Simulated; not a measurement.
# Elastic response of Pnnm (COD entry) AlH3, size series (96 atoms), part 2 of 3

Aim: relax Pnnm (COD entry) AlH3, size series (96 atoms), then change its volume and shape to read moduli from the stress.

Kohn-Sham DFT, PBE, PAW (set soft_2), plane waves.

The cell: 24 Al and 72 H. The Brillouin zone is sampled at Γ only.

So far. Step 2 (Single point at the start): The r.m.s. force at the start is 0.37 eV/Å. Step 3 (Cell and atoms relaxed): The relaxation converged after 6 steps, with a largest force component of 0.0051 eV/Å.

## 5. Volume -3 %

The relaxed cell is scaled evenly and the atoms are relaxed again; the stress at the end gives one point of P(V).

Input file input.yaml:

```yaml
crystal:
  lattice:
    - [10.88296, 0.0, 0.0]
    - [0.0, 7.2064, 0.0]
    - [0.0, 0.0, 11.60607]
  atoms:
    - { symbol: Al, position: [0.0, 0.0, 0.25] }
    - { symbol: Al, position: [0.25, 0.5, 0.0] }
    - { symbol: Al, position: [0.39519, 0.08523, 0.0] }
    - { symbol: Al, position: [0.10481, 0.91477, 0.0] }
    - { symbol: Al, position: [0.35481, 0.58523, 0.25] }
    - { symbol: Al, position: [0.14519, 0.41477, 0.25] }
    [... 84 atom lines left out ...]
    - { symbol: H, position: [0.70093, 0.64034, 0.75] }
    - { symbol: H, position: [0.79907, 0.35966, 0.75] }
    - { symbol: H, position: [0.84103, 0.30395, 0.5] }
    - { symbol: H, position: [0.65897, 0.69605, 0.5] }
    - { symbol: H, position: [0.90897, 0.80395, 0.75] }
    - { symbol: H, position: [0.59103, 0.19605, 0.75] }
kpoints:
  mp_grid: { grid: [1, 1, 1] }
hamiltonian:
  xc: pbe
scf:
  occupations: { method: fixed }
output:
  forces: true
  eigenvalues: true
  stress: true
relax:
  f_tol: 0.05
  max_steps: 70
```

Launch:

```sh
$ dft run input.yaml --threads 4 --pin off --max-ram 8192MiB --backend cpu --events-out ev --progress --plain --runs-dir out
```

Numbers of over 12 decimals in the logs are rounded to 6 here.

The program printed:

```text
Warning: output.stress: scf.convergence.dr2_threshold = 1e-7 eV (the SCF's general default) is looser than the 9.6e-9 eV advised for a printed stress (1e-10 eV for each atom of the cell: 96). What an SCF threshold leaves in a stress goes as its square root, and in the free energy as the threshold itself, and one threshold admits the most on a small cell: [...]
[...]
Crystal: 96 atoms, lattice volume = 910.229 Å³
Basis set: ecut = 420 eV, 17767 PW (Γ), exchange–correlation on 150×100×160 points (8 copies of the dense FFT grid, shifted against one another)
Bands: 168, of which v1, the nominal top of the filled ones, is band 72 counted from 1 (71 counted from 0)
Symmetry: 32 space group operations
[...]
k-points: 1
[...]
SCF iter   1: F=—  HF=-14041.835075 eV  |F-HF|=—  |Δ(HF+E_count)|=         —  Δρ=2.87e-3  dr2=1.03e-1  ethr=1.77e-3  ⟨swp⟩=5.0  Hψ=601  notcnv=0  defer=90
[...]
SCF iter   5: F=-14041.815399 eV  HF=-14041.815396 eV  |F-HF|=2.55e-6  |Δ(HF+E_count)|=   4.12e-5  Δρ=9.63e-6  dr2=1.46e-6  ethr=2.38e-8  ⟨swp⟩=2.0  Hψ=141  notcnv=0  defer=94
SCF iter   6: F=-14041.815399 eV  HF=-14041.815399 eV  |F-HF|=6.26e-8  |Δ(HF+E_count)|=   2.84e-6  Δρ=1.76e-6  dr2=3.78e-8  ethr=1.02e-9  ⟨swp⟩=23.0  Hψ=1686  notcnv=0
SCF 1 converged in 6 iterations: F = -14041.815399 eV  dr2 = 3.78e-8
[...]
relax step   1: F+E_penalty+E_count = -14041.81539919 eV  Δ(F+E_penalty+E_count) = +0.000e0 eV  max|allowed force component| = 1.122e-1 eV/Å  Δτ_max = 0.0000 Å  (6 SCF iters, dr2 threshold 6.25e-5 eV, accepted)
[...]
SCF iter   1: F=—  HF=-14041.878554 eV  |F-HF|=—  |Δ(HF+E_count)|=         —  Δρ=2.48e-3  dr2=4.70e-2  ethr=3.13e-5  ⟨swp⟩=2.0  Hψ=398  notcnv=0  defer=94
[...]
SCF iter   4: F=—  HF=-14041.864932 eV  |F-HF|=—  |Δ(HF+E_count)|=   9.16e-4  Δρ=1.08e-5  dr2=8.13e-7  ethr=2.56e-8  ⟨swp⟩=2.0  Hψ=151  notcnv=0  defer=89
SCF iter   5: F=-14041.864932 eV  HF=-14041.864932 eV  |F-HF|=3.78e-8  |Δ(HF+E_count)|=   5.46e-7  Δρ=1.87e-6  dr2=3.46e-8  ethr=6.94e-11  ⟨swp⟩=12.0  Hψ=1159  notcnv=0
SCF 2 converged in 5 iterations: F = -14041.864932 eV  dr2 = 3.46e-8
[...]
relax step   2: F+E_penalty+E_count = -14041.86493213 eV  Δ(F+E_penalty+E_count) = -4.953e-2 eV  max|allowed force component| = 3.528e-2 eV/Å  Δτ_max = 0.0209 Å  (5 SCF iters, accepted)
SCF converged after 5 iterations
Free energy (F): -14041.864932 eV
[...]
Internal energy: -14041.864932 eV  (E = F + TS)
E sigma→0 (E₀):  -14041.864932 eV
Fermi energy:    0.690459 eV
[...]
Σ components = -14041.864932   (vs F -14041.864932, Δ=0.00e0)
--- Forces (eV/Å), atoms counted from 1 ---
  atom   1  Al     0.00000000    -0.00000000     0.00000000
  atom   2  Al     0.00000000    -0.00000000     0.00000000
  atom   3  Al    -0.03527772     0.01430073    -0.00000000
  atom   4  Al     0.03527772    -0.01430073     0.00000000
[...]
atom  96  H      0.00074331    -0.01430967    -0.00000000
  max |Σ_I F_I| component: 1.39e-17 eV/Å
--- Stress (GPa, compression-positive) ---
        1.498131       0.000000       0.000000
       -0.000000       1.260225      -0.000000
        0.000000       0.000000       1.440220
  P = ⅓ Tr σ = 1.3995 GPa (13.995 kbar)
--- Band table (eV) ---
[...]
--- Relaxed structure (2 steps of the walk, 2 accepted, 0 SCFs on fresh bases) ---
  F+E_penalty+E_count = -14041.86493213 eV   max|allowed force component| = 3.528e-2 eV/Å
  atoms:
    - { symbol: Al, position: [0, 0, 0.25] }
    - { symbol: Al, position: [0.25, 0.5, 0] }
    - { symbol: Al, position: [0.395233, 0.085670, 0] }
    - { symbol: Al, position: [0.104767, 0.914330, 0] }
[...]
- { symbol: H, position: [0.592174, 0.194781, 0.75] }
```

Elapsed: 2.6 s, on 4 threads of AMD EPYC 9R45, shared host; peak memory 0.86 GiB.

The program notes that the SCF threshold is loose for the stress.

The relaxation converged after 2 steps, 0.0495 eV below its start, with a largest force component of 0.035 eV/Å.

Volume -3 %: the energy stands 0.121 eV above that of the reference, at a pressure of 1.40 GPa.

## 6. Volume +3 %

The relaxed cell is scaled to another volume.

Input and log are left out; they have the form of those shown for this kind of step.

Elapsed: 2.7 s, on 4 threads of AMD EPYC 9R45, shared host; peak memory 0.89 GiB.

The relaxation converged after 2 steps, 0.0430 eV below its start, with a largest force component of 0.032 eV/Å.

Volume +3 %: the energy stands 0.114 eV above that of the reference, at a pressure of -1.19 GPa.

## 7. Volume -6 %

The relaxed cell is scaled to another volume.

Input and log are left out; they have the form of those shown for this kind of step.

Wall time 3.7 s (4 threads of AMD EPYC 9R45, shared host); peak memory 0.84 GiB; 13 s of CPU time.

The relaxation converged after 3 steps, 0.218 eV below its start, with a largest force component of 0.016 eV/Å.

Volume -6 %: the energy stands 0.488 eV above that of the reference, at a pressure of 2.91 GPa.

## 8. Volume +6 %

The relaxed cell is scaled to another volume.

input.yaml, the sections that differ from step 5:

```yaml
crystal:
  lattice:
    - [11.20964, 0.0, 0.0]
    - [0.0, 7.42272, 0.0]
    - [0.0, 0.0, 11.95446]
  atoms:
    [... the 96 atom lines of step 5 ...]
# kpoints, hamiltonian, scf, output, relax: as in step 5
```

The program printed:

```text
[...]
Crystal: 96 atoms, lattice volume = 994.683 Å³
Basis set: ecut = 420 eV, 19431 PW (Γ), exchange–correlation on 150×100×160 points (8 copies of the dense FFT grid, shifted against one another)
Bands: 168, of which v1, the nominal top of the filled ones, is band 72 counted from 1 (71 counted from 0)
Symmetry: 32 space group operations
[...]
k-points: 1
[...]
SCF iter   1: F=—  HF=-14041.405835 eV  |F-HF|=—  |Δ(HF+E_count)|=         —  Δρ=2.69e-3  dr2=9.75e-2  ethr=1.77e-3  ⟨swp⟩=5.0  Hψ=597  notcnv=0  defer=92
[...]
SCF iter   5: F=-14041.386670 eV  HF=-14041.386668 eV  |F-HF|=2.07e-6  |Δ(HF+E_count)|=   2.93e-5  Δρ=9.85e-6  dr2=1.52e-6  ethr=2.00e-8  ⟨swp⟩=2.0  Hψ=147  notcnv=0  defer=94
SCF iter   6: F=-14041.386671 eV  HF=-14041.386671 eV  |F-HF|=3.28e-8  |Δ(HF+E_count)|=   2.37e-6  Δρ=1.64e-6  dr2=3.82e-8  ethr=1.05e-9  ⟨swp⟩=20.0  Hψ=1548  notcnv=0
SCF 1 converged in 6 iterations: F = -14041.386671 eV  dr2 = 3.82e-8
[...]
relax step   1: F+E_penalty+E_count = -14041.38667072 eV  Δ(F+E_penalty+E_count) = +0.000e0 eV  max|allowed force component| = 2.004e-1 eV/Å  Δτ_max = 0.0000 Å  (6 SCF iters, dr2 threshold 6.25e-5 eV, accepted)
[...]
relax step   2: F+E_penalty+E_count = -14041.54639195 eV  Δ(F+E_penalty+E_count) = -1.597e-1 eV  max|allowed force component| = 6.143e-2 eV/Å  Δτ_max = 0.0472 Å  (5 SCF iters, dr2 threshold 2.51e-6 eV, accepted)
[...]
relax step   3: F+E_penalty+E_count = -14041.55921164 eV  Δ(F+E_penalty+E_count) = -1.282e-2 eV  max|allowed force component| = 9.063e-3 eV/Å  Δτ_max = 0.0103 Å  (5 SCF iters, accepted)
SCF converged after 5 iterations
Free energy (F): -14041.559212 eV
[...]
Internal energy: -14041.559212 eV  (E = F + TS)
E sigma→0 (E₀):  -14041.559212 eV
Fermi energy:    0.146892 eV
[...]
Σ components = -14041.559212   (vs F -14041.559212, Δ=0.00e0)
--- Forces (eV/Å), atoms counted from 1 ---
  atom   1  Al    -0.00000000    -0.00000000     0.00000000
  atom   2  Al    -0.00000000    -0.00000000    -0.00000000
  atom   3  Al    -0.00906289     0.00551202    -0.00000000
  atom   4  Al     0.00906289    -0.00551202    -0.00000000
[...]
atom  96  H      0.00084082     0.00521807     0.00000000
  max |Σ_I F_I| component: 1.30e-17 eV/Å
--- Stress (GPa, compression-positive) ---
       -2.458875       0.000000      -0.000000
        0.000000      -2.095764       0.000000
       -0.000000       0.000000      -2.395837
  P = ⅓ Tr σ = -2.3168 GPa (-23.168 kbar)
--- Band table (eV) ---
[...]
--- Relaxed structure (3 steps of the walk, 3 accepted, 0 SCFs on fresh bases) ---
  F+E_penalty+E_count = -14041.55921164 eV   max|allowed force component| = 9.063e-3 eV/Å
  atoms:
    - { symbol: Al, position: [0, 0, 0.25] }
    - { symbol: Al, position: [0.25, 0.500000, 0] }
    - { symbol: Al, position: [0.395321, 0.083784, 0] }
    - { symbol: Al, position: [0.104679, 0.916216, 0] }
[...]
- { symbol: H, position: [0.588739, 0.199279, 0.750000] }
```

Elapsed: 3.8 s, on 4 threads; peak memory 0.9 GiB; 13 s of CPU time.

The relaxation converged after 3 steps, 0.173 eV below its start, with a largest force component of 0.0091 eV/Å.

Volume +6 %: the energy stands 0.427 eV above that of the reference, at a pressure of -2.32 GPa.

## 9. Volume -10 %

The relaxed cell is scaled to another volume.

input.yaml, the sections that differ from step 8:

```yaml
crystal:
  lattice:
    - [10.61461, 0.0, 0.0]
    - [0.0, 7.0287, 0.0]
    - [0.0, 0.0, 11.31989]
  atoms:
    [... the 96 atom lines of step 5 ...]
# kpoints, hamiltonian, scf, output, relax: as in step 8
```

The program printed:

```text
[...]
Crystal: 96 atoms, lattice volume = 844.542 Å³
Basis set: ecut = 420 eV, 16513 PW (Γ), exchange–correlation on 144×96×160 points (8 copies of the dense FFT grid, shifted against one another)
Bands: 168, of which v1, the nominal top of the filled ones, is band 72 counted from 1 (71 counted from 0)
Symmetry: 32 space group operations
[...]
k-points: 1
[...]
SCF iter   1: F=—  HF=-14039.911007 eV  |F-HF|=—  |Δ(HF+E_count)|=         —  Δρ=3.14e-3  dr2=1.25e-1  ethr=1.77e-3  ⟨swp⟩=5.0  Hψ=604  notcnv=0  defer=90
[...]
SCF iter   5: F=-14039.888267 eV  HF=-14039.888264 eV  |F-HF|=3.11e-6  |Δ(HF+E_count)|=   7.06e-5  Δρ=1.18e-5  dr2=2.03e-6  ethr=3.79e-8  ⟨swp⟩=2.0  Hψ=143  notcnv=0  defer=94
SCF iter   6: F=-14039.888268 eV  HF=-14039.888267 eV  |F-HF|=6.11e-8  |Δ(HF+E_count)|=   3.66e-6  Δρ=2.23e-6  dr2=5.16e-8  ethr=1.41e-9  ⟨swp⟩=22.0  Hψ=1671  notcnv=0
SCF 1 converged in 6 iterations: F = -14039.888268 eV  dr2 = 5.16e-8
[...]
relax step   1: F+E_penalty+E_count = -14039.88826753 eV  Δ(F+E_penalty+E_count) = +0.000e0 eV  max|allowed force component| = 4.194e-1 eV/Å  Δτ_max = 0.0000 Å  (6 SCF iters, dr2 threshold 6.25e-5 eV, accepted)
[...]
relax step   2: F+E_penalty+E_count = -14040.50234831 eV  Δ(F+E_penalty+E_count) = -6.141e-1 eV  max|allowed force component| = 1.283e-1 eV/Å  Δτ_max = 0.0618 Å  (5 SCF iters, dr2 threshold 1.10e-5 eV, accepted)
[...]
relax step   3: F+E_penalty+E_count = -14040.54763870 eV  Δ(F+E_penalty+E_count) = -4.529e-2 eV  max|allowed force component| = 2.670e-2 eV/Å  Δτ_max = 0.0330 Å  (5 SCF iters, accepted)
SCF converged after 5 iterations
Free energy (F): -14040.547639 eV
[...]
Internal energy: -14040.547639 eV  (E = F + TS)
E sigma→0 (E₀):  -14040.547639 eV
Fermi energy:    1.215120 eV
[...]
Σ components = -14040.547639   (vs F -14040.547639, Δ=0.00e0)
--- Forces (eV/Å), atoms counted from 1 ---
  atom   1  Al    -0.00000000    -0.00000000    -0.00000000
  atom   2  Al    -0.00000000     0.00000000     0.00000000
  atom   3  Al     0.02669951    -0.01578600    -0.00000000
  atom   4  Al    -0.02669951     0.01578600     0.00000000
[...]
atom  96  H      0.02382219    -0.01115688    -0.00000000
  max |Σ_I F_I| component: 7.63e-17 eV/Å
--- Stress (GPa, compression-positive) ---
        5.622927       0.000000      -0.000000
        0.000000       4.838094      -0.000000
       -0.000000      -0.000000       5.391781
  P = ⅓ Tr σ = 5.2843 GPa (52.843 kbar)
--- Band table (eV) ---
[...]
--- Relaxed structure (3 steps of the walk, 3 accepted, 0 SCFs on fresh bases) ---
  F+E_penalty+E_count = -14040.54763870 eV   max|allowed force component| = 2.670e-2 eV/Å
  atoms:
    - { symbol: Al, position: [-1.4640416500426234e-19, 1.8510430193102657e-19, 0.250000] }
    - { symbol: Al, position: [0.25, 0.500000, 0] }
    - { symbol: Al, position: [0.395025, 0.088281, 0] }
    - { symbol: Al, position: [0.104975, 0.911719, 0] }
[...]
- { symbol: H, position: [0.596789, 0.188896, 0.750000] }
```

The job ended after 3.6 s (4 threads; peak memory 0.83 GiB).

The relaxation converged after 3 steps, 0.659 eV below its start, with a largest force component of 0.027 eV/Å.

Volume -10 %: the energy stands 1.44 eV above that of the reference, at a pressure of 5.28 GPa.

## 10. Stretched by 1 % along x

The relaxed cell is strained along x alone, which gives the stiffness along x and its coupling to y and z.

input.yaml, the sections that differ from step 9:

```yaml
crystal:
  lattice:
    - [11.10396, 0.0, 0.0]
    - [0.0, 7.27994, 0.0]
    - [0.0, 0.0, 11.72451]
  atoms:
    [... the 96 atom lines of step 5 ...]
# kpoints, hamiltonian, scf, output, relax: as in step 9
```

The program printed:

```text
[...]
Crystal: 96 atoms, lattice volume = 947.764 Å³
Basis set: ecut = 420 eV, 18555 PW (Γ), exchange–correlation on 150×100×160 points (8 copies of the dense FFT grid, shifted against one another)
Bands: 168, of which v1, the nominal top of the filled ones, is band 72 counted from 1 (71 counted from 0)
Symmetry: 32 space group operations
[...]
k-points: 1
[...]
SCF iter   1: F=—  HF=-14041.965046 eV  |F-HF|=—  |Δ(HF+E_count)|=         —  Δρ=2.79e-3  dr2=1.00e-1  ethr=1.77e-3  ⟨swp⟩=5.0  Hψ=598  notcnv=0  defer=92
[...]
SCF iter   5: F=-14041.944778 eV  HF=-14041.944776 eV  |F-HF|=1.99e-6  |Δ(HF+E_count)|=   3.18e-5  Δρ=8.86e-6  dr2=1.27e-6  ethr=1.97e-8  ⟨swp⟩=2.0  Hψ=146  notcnv=0  defer=94
SCF iter   6: F=-14041.944778 eV  HF=-14041.944778 eV  |F-HF|=5.66e-8  |Δ(HF+E_count)|=   2.20e-6  Δρ=1.71e-6  dr2=4.37e-8  ethr=8.80e-10  ⟨swp⟩=18.0  Hψ=1462  notcnv=0
SCF 1 converged in 6 iterations: F = -14041.944778 eV  dr2 = 4.37e-8
[...]
relax step   1: F+E_penalty+E_count = -14041.94477836 eV  Δ(F+E_penalty+E_count) = +0.000e0 eV  max|allowed force component| = 6.424e-2 eV/Å  Δτ_max = 0.0000 Å  (6 SCF iters, dr2 threshold 6.25e-5 eV, accepted)
[...]
SCF iter   1: F=—  HF=-14041.964881 eV  |F-HF|=—  |Δ(HF+E_count)|=         —  Δρ=1.40e-3  dr2=1.65e-2  ethr=1.11e-5  ⟨swp⟩=2.0  Hψ=398  notcnv=0  defer=94
[...]
SCF iter   4: F=—  HF=-14041.958632 eV  |F-HF|=—  |Δ(HF+E_count)|=   1.43e-3  Δρ=9.29e-6  dr2=7.13e-7  ethr=4.95e-9  ⟨swp⟩=2.0  Hψ=150  notcnv=0  defer=90
SCF iter   5: F=-14041.958633 eV  HF=-14041.958633 eV  |F-HF|=2.17e-8  |Δ(HF+E_count)|=   7.87e-7  Δρ=1.60e-6  dr2=2.88e-8  ethr=6.94e-11  ⟨swp⟩=11.0  Hψ=987  notcnv=0
SCF 2 converged in 5 iterations: F = -14041.958633 eV  dr2 = 2.88e-8
relax step   2: F+E_penalty+E_count = -14041.95863294 eV  Δ(F+E_penalty+E_count) = -1.385e-2 eV  max|allowed force component| = 1.284e-2 eV/Å  Δτ_max = 0.0116 Å  (5 SCF iters, accepted)
SCF converged after 5 iterations
Free energy (F): -14041.958633 eV
[...]
Internal energy: -14041.958633 eV  (E = F + TS)
E sigma→0 (E₀):  -14041.958633 eV
Fermi energy:    0.443731 eV
[...]
Σ components = -14041.958633   (vs F -14041.958633, Δ=0.00e0)
--- Forces (eV/Å), atoms counted from 1 ---
  atom   1  Al    -0.00000000    -0.00000000    -0.00000000
  atom   2  Al    -0.00000000     0.00000000    -0.00000000
  atom   3  Al     0.01132710    -0.01284063     0.00000000
  atom   4  Al    -0.01132710     0.01284063     0.00000000
[...]
atom  96  H      0.00097202    -0.00894539    -0.00000000
  max |Σ_I F_I| component: 6.94e-18 eV/Å
--- Stress (GPa, compression-positive) ---
       -0.881285       0.000000       0.000000
        0.000000      -0.409557      -0.000000
        0.000000      -0.000000      -0.078534
  P = ⅓ Tr σ = -0.4565 GPa (-4.565 kbar)
--- Band table (eV) ---
[...]
--- Relaxed structure (2 steps of the walk, 2 accepted, 0 SCFs on fresh bases) ---
  F+E_penalty+E_count = -14041.95863294 eV   max|allowed force component| = 1.284e-2 eV/Å
  atoms:
    - { symbol: Al, position: [0, 0, 0.25] }
    - { symbol: Al, position: [0.25, 0.500000, 0] }
    - { symbol: Al, position: [0.395154, 0.084416, 0] }
    - { symbol: Al, position: [0.104846, 0.915584, 0] }
[...]
- { symbol: H, position: [0.590462, 0.196812, 0.75] }
```

The job ended after 2.6 s (4 threads; peak memory 0.88 GiB).

The relaxation converged after 2 steps, 0.0139 eV below its start, with a largest force component of 0.013 eV/Å.

Stretched by 1 % along x: the energy stands 0.0274 eV above that of the reference, at a pressure of -0.456 GPa.

## 11. Compressed by 1 % along x

The relaxed cell is strained along x alone, which gives the stiffness along x and its coupling to y and z.

Edit input.yaml of step 10 so:

```diff
@@ -2,3 +2,3 @@
   lattice:
-    - [11.10396, 0.0, 0.0]
+    - [10.88408, 0.0, 0.0]
     - [0.0, 7.27994, 0.0]
```

The program printed:

```text
[...]
Crystal: 96 atoms, lattice volume = 928.997 Å³
Basis set: ecut = 420 eV, 18167 PW (Γ), exchange–correlation on 150×100×160 points (8 copies of the dense FFT grid, shifted against one another)
Bands: 168, of which v1, the nominal top of the filled ones, is band 72 counted from 1 (71 counted from 0)
Symmetry: 32 space group operations
[...]
k-points: 1
[...]
SCF iter   1: F=—  HF=-14041.962060 eV  |F-HF|=—  |Δ(HF+E_count)|=         —  Δρ=2.80e-3  dr2=9.86e-2  ethr=1.77e-3  ⟨swp⟩=5.0  Hψ=598  notcnv=0  defer=92
[...]
SCF iter   5: F=-14041.942736 eV  HF=-14041.942734 eV  |F-HF|=2.12e-6  |Δ(HF+E_count)|=   3.60e-5  Δρ=9.38e-6  dr2=1.34e-6  ethr=2.11e-8  ⟨swp⟩=2.0  Hψ=146  notcnv=0  defer=94
SCF iter   6: F=-14041.942736 eV  HF=-14041.942736 eV  |F-HF|=5.83e-8  |Δ(HF+E_count)|=   2.38e-6  Δρ=1.66e-6  dr2=4.05e-8  ethr=9.29e-10  ⟨swp⟩=18.0  Hψ=1580  notcnv=0
SCF 1 converged in 6 iterations: F = -14041.942736 eV  dr2 = 4.05e-8
[...]
relax step   1: F+E_penalty+E_count = -14041.94273624 eV  Δ(F+E_penalty+E_count) = +0.000e0 eV  max|allowed force component| = 6.937e-2 eV/Å  Δτ_max = 0.0000 Å  (6 SCF iters, dr2 threshold 6.25e-5 eV, accepted)
[...]
SCF iter   1: F=—  HF=-14041.963407 eV  |F-HF|=—  |Δ(HF+E_count)|=         —  Δρ=1.35e-3  dr2=1.50e-2  ethr=9.96e-6  ⟨swp⟩=2.0  Hψ=398  notcnv=0  defer=94
[...]
SCF iter   4: F=—  HF=-14041.957643 eV  |F-HF|=—  |Δ(HF+E_count)|=   1.43e-3  Δρ=1.11e-5  dr2=1.02e-6  ethr=5.17e-9  ⟨swp⟩=2.0  Hψ=151  notcnv=0  defer=89
SCF iter   5: F=-14041.957643 eV  HF=-14041.957643 eV  |F-HF|=4.99e-8  |Δ(HF+E_count)|=   6.17e-7  Δρ=1.95e-6  dr2=3.42e-8  ethr=6.94e-11  ⟨swp⟩=11.0  Hψ=1330  notcnv=0
SCF 2 converged in 5 iterations: F = -14041.957643 eV  dr2 = 3.42e-8
[...]
relax step   2: F+E_penalty+E_count = -14041.95764330 eV  Δ(F+E_penalty+E_count) = -1.491e-2 eV  max|allowed force component| = 1.425e-2 eV/Å  Δτ_max = 0.0107 Å  (5 SCF iters, accepted)
SCF converged after 5 iterations
Free energy (F): -14041.957643 eV
[...]
Internal energy: -14041.957643 eV  (E = F + TS)
E sigma→0 (E₀):  -14041.957643 eV
Fermi energy:    0.553888 eV
[...]
Σ components = -14041.957643   (vs F -14041.957643, Δ=0.00e0)
--- Forces (eV/Å), atoms counted from 1 ---
  atom   1  Al     0.00000000    -0.00000000    -0.00000000
  atom   2  Al     0.00000000    -0.00000000     0.00000000
  atom   3  Al    -0.01425470     0.01413765     0.00000000
  atom   4  Al     0.01425470    -0.01413765     0.00000000
[...]
atom  96  H      0.00082128     0.00804156     0.00000000
  max |Σ_I F_I| component: 5.75e-17 eV/Å
--- Stress (GPa, compression-positive) ---
        0.919321       0.000000       0.000000
        0.000000       0.397619      -0.000000
        0.000000      -0.000000       0.078468
  P = ⅓ Tr σ = 0.4651 GPa (4.651 kbar)
--- Band table (eV) ---
[...]
--- Relaxed structure (2 steps of the walk, 2 accepted, 0 SCFs on fresh bases) ---
  F+E_penalty+E_count = -14041.95764330 eV   max|allowed force component| = 1.425e-2 eV/Å
  atoms:
    - { symbol: Al, position: [0, 0, 0.250000] }
    - { symbol: Al, position: [0.25, 0.5, 0] }
    - { symbol: Al, position: [0.395176, 0.086030, 0] }
    - { symbol: Al, position: [0.104824, 0.913970, 0] }
[...]
- { symbol: H, position: [0.591598, 0.195337, 0.750000] }
```

It took 2.8 s on 4 threads; peak memory 0.87 GiB.

The relaxation converged after 2 steps, 0.0149 eV below its start, with a largest force component of 0.014 eV/Å.

Compressed by 1 % along x: the energy stands 0.0284 eV above that of the reference, at a pressure of 0.465 GPa.

(Part 2 of 3 ends here.)

[Logs are printed without paths, hosts, clocks, repeated set-up lines and the standing remarks that a program may print on its own settings, such as how far it seeks lower states.]

[Hosts, paths, dates, database ids (printed as entryN), source tags and the programs' standing remarks are cut or masked in the printed files.]
